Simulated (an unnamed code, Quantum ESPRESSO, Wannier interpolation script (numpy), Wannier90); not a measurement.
# W in the unnamed code and in Quantum ESPRESSO with Wannier90, part 2 of 2

The same cell of W goes through two programs. Which numbers are robust?

unnamed code, and Quantum ESPRESSO with Wannier90; PBE, plane waves, spinors with spin–orbit coupling; Wannier interpolation.

So far. Step 4 (Interpolation on dense meshes): On the meshes from coarse to fine the spin Hall component z:xy at 300 K reads -810, -812 and -811 (hbar/e) S/cm. The last step changes it by under 1 %, so at the Fermi energy the sum has settled for this model. Step 5 (The state with spin–orbit coupling, Quantum ESPRESSO): The run, held to time reversal, converged; its Fermi energy lies at 22.66 eV on this program's zero.

**9. Sums over the zone**

Level of this step: Wannier interpolation of PBE plane-wave DFT on spinors with spin-orbit coupling, PseudoDojo norm-conserving fully relativistic potentials; rigid bands, intrinsic parts (Wannier interpolation script (numpy)).

The same sums are made on Wannier90's model.

A script takes Wannier90's subspace and gauge as they are, with no iterations of its own, and reads the exact spin matrices. Pairs of states closer than 0.02 eV are damped in the spin and orbital sums (the key broadening serves the optics alone). Meshes are rounded to multiples of the Wannier mesh, and the results are averaged over the point group, which imposes its zeros and equalities. The key l_leaves_out drops the listed p shells from the orbital operator. 

File berry.in:

```
seed = w
model = wannier90
reduce_mesh = true
fermi_energy = 22.66284
temperature = 300
threads = 4
electrons = 6
meshes = 42 42 42  96 96 96  138 138 138
outer_window = 12.73 64.8
frozen_window = 12.73 25.66
l_leaves_out = 2  # p shells of the metals
broadening = 0.05
```

Run with:

```console
$ python berry.py berry.in
```

The log of the run:

```text
Wannier interpolation of Berry-phase quantities

 bands 38, functions 18, k-points 216 (6 6 6), neighbours 12
 states in the outer window: 30 to 36; frozen: 4 to 12
 subspace: Omega_I = 16.6948 A^2 [...]; least singular value of the projections 4.18e-02; [...]; share on the trial orbitals 0.9707
 total spread 28.5361 A^2
   n      centre (A)                     spread (A^2)
   1    0.0000    0.0000    0.0000     2.1018
   2    0.0000    0.0000    0.0000     2.1018
   3    0.0000    0.0000    0.0000     2.2661
   4    0.0000    0.0000    0.0000     2.2661
   5    0.0000    0.0000    0.0000     2.2662
   6    0.0000    0.0000    0.0000     2.2662
[...]
sums are averaged over 96 operations of the point group (48 with time reversal)
 Fermi level of the model for 6 electrons at 300 K: 22.5875 eV (-75 meV from the typed one)
 model ready after 8 s

 anomalous Hall conductivity at the Fermi level (S/cm)
   mesh            T = 0: yz          zx          xy    |  T: yz          zx          xy       seconds   points summed
   42   42   42          0.0         0.0         0.0  |         0.0         0.0         0.0      21.6     74088
   96   96   96          0.0         0.0         0.0  |         0.0         0.0         0.0       9.5     31320
  138  138  138          0.0         0.0         0.0  |         0.0         0.0         0.0      21.8     78624
 mesh 42 42 42: spin Hall z:xy x:yz y:zx    -809.3    -809.3    -809.3; orbital    4566.6    4566.6    4566.6; Nernst   0.000   0.000   0.000
 mesh 96 96 96: spin Hall z:xy x:yz y:zx    -810.6    -810.6    -810.6; orbital    4565.2    4565.2    4565.2; Nernst   0.000   0.000   0.000
 mesh 138 138 138: spin Hall z:xy x:yz y:zx    -810.2    -810.2    -810.2; orbital    4565.6    4565.6    4565.6; Nernst   0.000   0.000   0.000
 largest part removed by the averaging on the shifted mesh 42 42 42 (noise of model and mesh): ahc 0, shc 2, ohc 18

 at the Fermi level, T = 300 K: states below 6.000, density of states 0.374 /eV a cell
[...]
plasma energies xx yy zz (eV):    6.874    6.874    6.874
[...]
spin Hall conductivity ((hbar/e) S/cm); rows current, columns field
   x         0.0        0.0        0.0
             0.0        0.0     -810.2
             0.0      810.2        0.0
   y         0.0        0.0      810.2
             0.0        0.0        0.0
          -810.2        0.0        0.0
   z         0.0     -810.2        0.0
           810.2        0.0        0.0
             0.0        0.0        0.0
 orbital (atom-centred) Hall conductivity ((hbar/e) S/cm); rows current, columns field
   x         0.0        0.0        0.0
             0.0        0.0     4565.6
             0.0    -4565.6        0.0
   y         0.0        0.0    -4565.6
             0.0        0.0        0.0
          4565.6        0.0        0.0
   z         0.0     4565.6        0.0
         -4565.6        0.0        0.0
             0.0        0.0        0.0
[...]
done after 61 s
```

Elapsed: 62 s, on 4 threads of Arm Neoverse N1, shared host; peak memory 0.33 GiB; 3.9 min of CPU time.

Counting electrons on the dense mesh moves the Fermi energy by -75 meV from the typed one; the mesh and smearing of the self-consistent run and the miss of the model all enter. All sums of the script use the moved value.

The model follows the run's bands within 1.5 eV of the Fermi energy to 16 meV r.m.s. and 61 meV at worst, inside the 50 and 400 meV that were set as limits.

On the meshes from coarse to fine the spin Hall component z:xy at 300 K reads -809, -811 and -810 (hbar/e) S/cm. The last step changes it by under 1 %, so at the Fermi energy the sum has settled for this model.

**10. The two chains compared**

Potentials: norm-conserving in the unnamed code, norm-conserving in Quantum ESPRESSO (the same PseudoDojo files). Cutoffs 810 and 857.2 eV, self-consistent meshes 9×9×9 and 9×9×9, smearing 0.05 and 0.05 eV.

| quantity | unnamed code | Quantum ESPRESSO |
| --- | --- | --- |
| spin Hall conductivity ((hbar/e) S/cm) | -811 | -810 |
| miss along the path near the Fermi energy, r.m.s. (eV) | 0.01188 | 0.0158 |

The runs together, line z:xy. Table of spin Hall conductivity, z:xy by shift of the Fermi energy, zero at the neutral filling; values in (hbar/e) S/cm:

```
shift of the Fermi energy (eV)  unnamed  Quantum ESPRESSO
                         -1.50    -568              -568
                         -1.40    -708              -724
                         -1.35    -761              -776
                         -1.25    -857              -869
                         -1.20    -898              -909
                         -1.10    -967              -978
                         -1.00   -1027             -1039
                         -0.95   -1054             -1066
                         -0.85   -1086             -1099
                         -0.75   -1074             -1086
                         -0.70   -1058             -1070
                         -0.60   -1023             -1033
                         -0.55   -1006             -1015
                         -0.45    -973              -981
                         -0.35    -938              -944
                         -0.30    -920              -925
                         -0.20    -884              -887
                         -0.10    -848              -849
                         -0.05    -829              -829
                          0.00    -811              -810
                          0.05    -794              -793
                          0.10    -777              -776
                          0.20    -738              -736
                          0.30    -683              -680
                          0.35    -652              -649
                          0.45    -593              -590
                          0.55    -542              -541
                          0.60    -519              -518
                          0.70    -479              -478
                          0.75    -460              -460
                          0.85    -428              -429
                          0.95    -400              -401
                          1.00    -388              -390
                          1.10    -365              -368
                          1.20    -346              -349
                          1.25    -337              -341
                          1.35    -318              -324
                          1.40    -310              -316
                          1.50    -288              -296
```

**11. A check by hand**

The volume an atom is 15.85 Å³, and its cube root, d = 2.51 Å, serves as a length scale. One conductance quantum over that length gives (e²/h)/d = 3.874×10⁻⁵ S / 2.51×10⁻⁸ cm = 1543 S/cm. The computed -810 (ħ/e) × S/cm is -0.52 of that. For a sample with a resistivity of 50 μΩ cm (σ = 2×10⁴ S/cm, a value assumed for the example) the spin Hall angle, θ = (2e/ħ) σ_s/σ, would be 2 × -810/20000 = -8.1 %; authors who leave out the factor 2 quote half of that.

**12. Outcome**

| Property | Result |
| --- | --- |
| spin Hall conductivity, the unnamed code | -811 (hbar/e) S/cm |
| spin Hall conductivity, Quantum ESPRESSO | -810 (hbar/e) S/cm |

The spin Hall conductivities, -811 and -810, differ by 0.12 % of the larger. Along the transition series the intrinsic spin Hall conductivity tends to be negative up to about seven s and d electrons an atom and positive beyond, following the sign of L·S. This crystal has 6, and its sign follows the trend. Over the scan the two curves (z:xy) lie furthest apart at a shift of -1.40 eV (-708 against -724), which is 1.4 % of the larger curve's peak. Both models are summed by one script on like meshes, so this tests the states and the Wannier functions, not the sum. The spin operators differ too: projected for the unnamed code, exact for Quantum ESPRESSO. postw90, at 0 K, on coarse meshes and at the typed Fermi energy (+75 meV from the one used above), gives a spin Hall component z:xy of -737 on 42×42×42; sums at 0 K on such meshes scatter, so these are rough checks. The orbital Hall values in the logs, 4518 and 4566, use the same shells but different trial orbitals. Only the intrinsic part is computed; wherever there are carriers, scattering adds side-jump and skew parts of either sign.

[Logs and program files are shortened in this print: banners, set-up blocks, solver, clock and traceback lines can be left out without a mark of their own.]

[Logs are printed without paths, hosts, clocks, repeated set-up lines and the standing remarks that a program may print on its own settings, such as how far it seeks lower states.]

[Hosts, paths, dates, database ids (printed as entryN), source tags and the programs' standing remarks are cut or masked in the printed files.]

[Where a cell is said to come from a database of computed structures, the database is the Materials Project.]

[Lattice constants of own cells that a recipe calls measured were typed without a cited source.]

[This study's Quantum ESPRESSO runs used version 7.5.]
